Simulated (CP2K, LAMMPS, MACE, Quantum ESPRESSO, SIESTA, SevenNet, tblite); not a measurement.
# Pressure against volume in glassy 65SnO2-35SiO2 (mol %) (60 atoms), tblite GFN1-xTB

Density of this cell: 4.76 g/cm³. The cell holds 60 atoms: 13 Sn, 7 Si and 40 O. Cell: a = 9.395 Å, b = 9.395 Å, c = 9.395 Å, α = 90.0°, β = 90.0°, γ = 90.0°. 60 atoms (13 Sn, 7 Si, 40 O) placed at random at 4.63 g/cm³, melted at 4000 K for 10 ps at fixed volume with the Morse and Coulomb pair potential with partial charges (Pedone, Malavasi, Menziani, Cormack and Segre, J. Phys. Chem. B 110, 11780 (2006)). Quenched from 4000 K to 300 K at 10 K/ps and fixed volume, held 10 ps at zero pressure, then minimised at fixed cell. Then the atoms were relaxed with MACE MP-0b3 medium in the fixed cell.

Calculated with tblite 0.8.0: tblite GFN1-xTB, tight binding with its own dispersion term; k-points Γ. The unchanged cell has V0 = 13.822 Å³ an atom and P0 = -6.334 GPa. It is scaled evenly, and MACE MP-0b3 medium relaxes the atoms at each volume before the single point.

```
volume (Å³/atom)  pressure (GPa)
          12.993               ?
          13.408          -5.206
          14.237          -6.592
          14.652          -7.449
```

Task: Fit a second-order expansion in ln V to the rows given and extrapolate to the withheld row.

**Working.**

To second order in u = ln(V/V0), P = P0 − B u + ½ B B′ u², with B the bulk modulus at V0 and B′ its pressure derivative. So v = (P − P0)/u is a line in u, with intercept −B and slope ½ B B′.

| u | v (GPa) |
| --- | --- |
| -0.0304592 | -37.0331 |
| 0.0295588 | -8.70130 |
| 0.0582689 | -19.1234 |

With n = 3: mean u = 0.0191228, mean v = -21.6193, Σ(u − ū)² = 0.0040997, Σ(u − ū)(v − v̄) = 0.99677. Slope b = 0.99677 / 0.0040997 = 243.13; intercept a = v̄ − b ū = -26.269.

So B = 26.3 GPa and B′ = 2b/B = 19. At the withheld volume u = -0.06188, v = a + b u = -41.31 GPa, and P = P0 + u v.

Prediction at 12.993: -3.778 GPa. The run gave -4.350 GPa, so the fit is high by 0.57 GPa (13 % of the value).

B′ = 19 rests on three points, and the miss at the fourth puts it in doubt. Among the rows given, the largest miss of the fit is at 14.652, by 0.41 GPa (13 % of the range of the table).

Limits: Static cells at zero temperature, with the cell shape held. The atoms follow MACE MP-0b3 medium, not this level's own minimum.

Measured cost of this study's runs, whether or not they are used above (Si7Sn13O40, 60 atoms), on shared hosts:

| program | run | level | k-mesh | hardware | runs | wall time |
| --- | --- | --- | --- | --- | --- | --- |
| LAMMPS | preparing the cell | – | – | 1 thread of Arm Neoverse V1 | 1 | 54 s |

[Logs are printed without paths, hosts, clocks, repeated set-up lines and the standing remarks that a program may print on its own settings, such as how far it seeks lower states.]

[Hosts, paths, dates, database ids (printed as entryN), source tags and the programs' standing remarks are cut or masked in the printed files.]

[This study's Quantum ESPRESSO runs used version 7.5.]
